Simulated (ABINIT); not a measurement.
# SnS2 (Berndtite-2T): G0W0 in ABINIT against the bands in the self-energy, part 2 of 2

Aim: move the bands in the self-energy of a G0W0 run on SnS2 (Berndtite-2T) over a wide range.

ABINIT 10.8.3; PBE and many-body steps on it, plane waves. Known limits of the many-body steps: not at the basis limit; exchange with frozen shells missing; no spin-orbit coupling; coarse k mesh.

So far. Step 2 (Screening, 3×3×2 mesh, 445 bands, screening to 272.1 eV): Local fields lower ε∞ by 14 %. On a Γ-centred mesh this coarse the value itself is usually too large, while a short band sum pulls it down.

The database entry behind the starting cell differs from later determinations by our own check (c about 0.5 % short), so it need not match the best structure at ambient conditions.

## (6) 122 bands

Level of this step: G0W0 on PBE, plane waves, norm-conserving pseudopotentials (ABINIT).

The self-energy is evaluated for the states that the input lists, and the levels follow from it, in one-shot runs by the linearised quasiparticle equation.

run.abi

```
acell 3*1.0 Angstrom
rprim 
  3.639000000016 -0.000000000004 0.000000000000
  -1.819500000005 3.151466444388 0.000000000000
  0.000000000000 0.000000000000 5.868000000000
ntypat 2
znucl 50 16
natom 3
typat 1 2 2
xred 
  0.000000000000 0.000000000000 0.000000000000
  0.333333333333 0.666666666667 0.250000000000
  0.666666666667 0.333333333333 0.750000000000
pp_dirpath "pseudos"
pseudos "Sn.upf, S.upf"
ecut 32
ngkpt 3 3 2
nshiftk 1
shiftk 0 0 0
kptopt 1
chksymbreak 0
istwfk *1
occopt 1
irdwfk 1
optdriver 4
nband 122
gwcalctyp 0
ecutsigx 32
symsigma 1
nkptgw 2
kptgw 
  0.0000000000 0.0000000000 0.0000000000
  0.3333333333 0.0000000000 0.5000000000
bdgw 
  11 15
  12 15
ecuteps 10
irdscr 1
ppmodel 1
indata_prefix "in"
outdata_prefix "out"
tmpdata_prefix "tmp"
```

The run is started by

```console
OMP_NUM_THREADS=1 mpirun -n 8 abinit run.abi > log
```

What it wrote:

```text
.Version 10.8.3 of ABINIT. v10.8.2 released Aug 2026.

 Symmetries : space group P-3 m 1 (#164); Bravais hP (primitive hexag.)
[... echo of the input left out ...]
== DATASET  1 ==================================================================
-   mpi_nproc: 8, omp_nthreads: 1 (-1 if OMP is not activated)

--- !DatasetInfo
iteration_state: {dtset: 1, }
dimensions: {natom: 3, nkpt: 6, mband: 122, nsppol: 1, nspinor: 1, nspden: 1, mpw: 3959, }
cutoff_energies: {ecut:  32.0, pawecutdg:  -1.0, }
[...]
Band     E0 <VxcDFT>   SigX SigC(E0)      Z dSigC/dE  Sig(E)    E-E0       E
[...]
14   5.663 -12.432  -8.731  -3.424   0.791  -0.263 -12.213   0.219   5.882
       15   8.753 -10.737  -6.262  -4.227   0.799  -0.252 -10.539   0.198   8.951

== END DATASET(S) ==============================================================
================================================================================

 -outvars: echo values of variables after computation  --------
           etotal      0.0000000000E+00
            nband         122
             nkpt           6
          spgroup         164
 [... the other variables as echoed above ...]

 Calculation completed.
```

The job ended after 32 s (8 MPI ranks of Intel Xeon Platinum 8488C (Sapphire Rapids), shared host; peak memory 2.5 GiB; 4.2 min of CPU time).

This step gave:

```yaml
g0w0_gap_on_the_points_computed: 2.660 eV
starting_gap_on_the_mesh: 1.890 eV
k_of_the_valence_top: 0, 0, 0
k_of_the_conduction_bottom: 0.3333, 0, 0.5
least_direct_g0w0_gap_on_the_computed_points: 2.733 eV
```

The gap on the mesh goes from 1.89 eV to 2.66 eV, a correction of +0.77 eV.

## (7) 266 bands

Changes to run.abi since step 6:

```diff
@@ -25,3 +25,3 @@
 optdriver 4
-nband 122
+nband 266
 gwcalctyp 0
```

What it wrote:

```text
.Version 10.8.3 of ABINIT. v10.8.2 released Aug 2026.

 Symmetries : space group P-3 m 1 (#164); Bravais hP (primitive hexag.)
[... echo of the input left out ...]
== DATASET  1 ==================================================================
-   mpi_nproc: 8, omp_nthreads: 1 (-1 if OMP is not activated)

--- !DatasetInfo
iteration_state: {dtset: 1, }
dimensions: {natom: 3, nkpt: 6, mband: 266, nsppol: 1, nspinor: 1, nspden: 1, mpw: 3959, }
cutoff_energies: {ecut:  32.0, pawecutdg:  -1.0, }
[...]
Band     E0 <VxcDFT>   SigX SigC(E0)      Z dSigC/dE  Sig(E)    E-E0       E
[...]
14   5.663 -12.432  -8.731  -3.621   0.791  -0.265 -12.369   0.063   5.725
       15   8.753 -10.737  -6.262  -4.392   0.798  -0.253 -10.671   0.066   8.819

== END DATASET(S) ==============================================================
================================================================================

 -outvars: echo values of variables after computation  --------
           etotal      0.0000000000E+00
            nband         266
             nkpt           6
          spgroup         164
 [... the other variables as echoed above ...]

 Calculation completed.
```

The job ended after 56 s (8 MPI ranks; peak memory 2.9 GiB).

Numbers from this step:

```
G0W0 gap on the points computed              : 2.662 eV
starting gap on the mesh                     : 1.890 eV
k of the valence top                         : 0, 0, 0
k of the conduction bottom                   : 0.3333, 0, 0.5
least direct G0W0 gap on the computed points : 2.732 eV
```

Against the run before, the gap moves by +0.002 eV.

## (8) 445 bands

Changes to run.abi since step 7:

```diff
@@ -25,3 +25,3 @@
 optdriver 4
-nband 266
+nband 445
 gwcalctyp 0
```

What it wrote:

```text
.Version 10.8.3 of ABINIT. v10.8.2 released Aug 2026.

 Symmetries : space group P-3 m 1 (#164); Bravais hP (primitive hexag.)
[... echo of the input left out ...]
== DATASET  1 ==================================================================
-   mpi_nproc: 8, omp_nthreads: 1 (-1 if OMP is not activated)

--- !DatasetInfo
iteration_state: {dtset: 1, }
dimensions: {natom: 3, nkpt: 6, mband: 445, nsppol: 1, nspinor: 1, nspden: 1, mpw: 3959, }
cutoff_energies: {ecut:  32.0, pawecutdg:  -1.0, }
[...]
Band     E0 <VxcDFT>   SigX SigC(E0)      Z dSigC/dE  Sig(E)    E-E0       E
[...]
14   5.663 -12.432  -8.731  -3.676   0.790  -0.265 -12.413   0.019   5.682
       15   8.753 -10.737  -6.262  -4.438   0.798  -0.253 -10.708   0.029   8.782

== END DATASET(S) ==============================================================
================================================================================

 -outvars: echo values of variables after computation  --------
           etotal      0.0000000000E+00
            nband         445
             nkpt           6
          spgroup         164
 [... the other variables as echoed above ...]

 Calculation completed.
```

It took 1.9 min on 8 MPI ranks; peak memory 3.3 GiB; 15 min of CPU time.

Numbers from this step:

```yaml
g0w0_gap_on_the_points_computed: 2.667 eV
starting_gap_on_the_mesh: 1.890 eV
k_of_the_valence_top: 0, 0, 0
k_of_the_conduction_bottom: 0.3333, 0, 0.5
least_direct_g0w0_gap_on_the_computed_points: 2.735 eV
```

Against the run before, the gap moves by +0.005 eV.

## (9) The runs together

Times are wall times on 8 MPI ranks of Intel Xeon Platinum 8488C (Sapphire Rapids), shared host, good to a factor of about two. A run's time includes the screening step that it read.

```
      run   mesh  bands  screening cutoff (eV)  DFT gap (eV)  gap on the mesh (eV)  direct (eV)  ε∞ used     time
 21 bands  3×3×2     21                  272.1         1.890                 2.653        2.676    11.00  2.2 min
 26 bands  3×3×2     26                  272.1         1.890                 2.693        2.771    11.00  2.3 min
 51 bands  3×3×2     51                  272.1         1.890                 2.670        2.753    11.00  2.3 min
122 bands  3×3×2    122                  272.1         1.890                 2.660        2.733    11.00  2.6 min
266 bands  3×3×2    266                  272.1         1.890                 2.662        2.732    11.00    3 min
445 bands  3×3×2    445                  272.1         1.890                 2.667        2.735    11.00    4 min
```

## (10) Outcome

* 21 bands: 2.653 eV
* 26 bands: 2.693 eV
* 51 bands: 2.670 eV
* 122 bands: 2.660 eV
* 266 bands: 2.662 eV
* 445 bands: 2.667 eV
* known limits: not at the basis limit; exchange with frozen shells missing; no spin-orbit coupling; coarse k mesh

What this shows: The setting moved: bands in the self-energy. From 21 bands to 445 bands the gap moves by +0.01 eV, not steadily: it passes through 2.69 eV. It holds to 0.03 eV from 21 bands on. Bands and screening cutoff are coupled, so a series along one setting does not show full convergence. Bands and cutoff are finite, so the gap is not at the basis limit. The miss can reach some tenths of an eV and take either sign; the mesh is an error of its own. In the G0W0 runs levels were corrected at 2 k points alone, so a gap called «on the mesh» is the least over those, and an edge elsewhere would be missed. The 3×3×2 mesh is coarse for this cell, which bears on the long-range parts of exchange and screening. The norm-conserving file of at least one element keeps a d shell over frozen s and p shells of the same row. Exchange with those shells is missing from the self-energy, an error of 0.3 to 0.9 eV in cases checked, whose sign depends on which edge lies on those atoms. The many-body steps are scalar-relativistic: spin-orbit coupling is not in them.

[Paths, hosts, dates, memory and timing lines, banners, echoed tables and standing remarks are left out of the program output.]

[Logs are printed without paths, hosts, clocks, repeated set-up lines and the standing remarks that a program may print on its own settings, such as how far it seeks lower states.]

[Runs of the session that timed out or met a known fault of the program may be left out.]

[Hosts, paths, dates, database ids (printed as entryN), source tags and the programs' standing remarks are cut or masked in the printed files.]

[G0W0 gaps are taken among the corrected bands and points alone; a level outside them can change the order at an edge.]

[Where the unnamed code stands beside ABINIT at settings called matched, ABINIT's density can come from a denser mesh and the files from another edition; pairs whose starting gaps differed by over 0.03 eV were left out, so agreement reads better than it is.]
